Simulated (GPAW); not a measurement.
# Calculated records

```cif
data_mgs
_symmetry_space_group_name_H-M 'P6_3mc'
_symmetry_Int_Tables_number 186
_cell_length_a 4.0346
_cell_length_b 4.0346
_cell_length_c 6.4323
_cell_angle_alpha 90.000
_cell_angle_beta 90.000
_cell_angle_gamma 120.000
_cell_volume 90.68
loop_
_atom_site_label
_atom_site_type_symbol
_atom_site_symmetry_multiplicity
_atom_site_Wyckoff_symbol
_atom_site_fract_x
_atom_site_fract_y
_atom_site_fract_z
_atom_site_occupancy
Mg1 Mg 2 b 0.66667 0.33333 0.49575 1
S1 S 2 b 0.33333 0.66667 0.37924 1
_calc_subject 'How the form of the self-energy moves the gap of MgS (P6_3mc)'
_calc_method 'DFT, LDA, plane waves, PAW (and 3 further levels or steps)'
_calc_program 'GPAW 26.7.0'
_calc_settings_of_one_run 'cutoff 450 eV, GPAW PAW setups 1.2.1 data release, 3×3×2 k-mesh, nbands 315'
_calc_cost '6 runs, 2.2 min in all on 4 MPI ranks of Arm Neoverse V1, shared host (the runs of this entry)'
_calc_notes 'The cell and positions are those that the Materials Project relaxed with its own functionals (PBE, PBE+U or r2SCAN), kept fixed. This is not the form that MgS usually takes at ambient conditions. Bands and cutoff are finite, so the gap is not at the basis limit. The miss can reach some tenths of an eV and take either sign; the mesh is an error of its own. The 3×3×2 mesh is coarse for this cell, which bears on the long-range parts of exchange and screening.'
_calc_g0w0_godby_needs_plasmon_pole '4.753 eV'
_calc_one_shot_hse06 '4.465 eV'
_calc_g0w0_extrapolated_in_the_cutoff '4.959 eV'
_calc_one_shot_hartree_fock '10.528 eV'
_calc_g0w0_full_frequency_hilbert_transform '4.748 eV'
_calc_known_limits 'not at the basis limit; coarse k mesh'
```

[Paths, hosts, dates, memory and timing lines, banners, echoed tables and standing remarks are left out of the program output.]

[Logs are printed without paths, hosts, clocks, repeated set-up lines and the standing remarks that a program may print on its own settings, such as how far it seeks lower states.]

[Runs of the session that timed out or met a known fault of the program may be left out.]

[Hosts, paths, dates, database ids (printed as entryN), source tags and the programs' standing remarks are cut or masked in the printed files.]
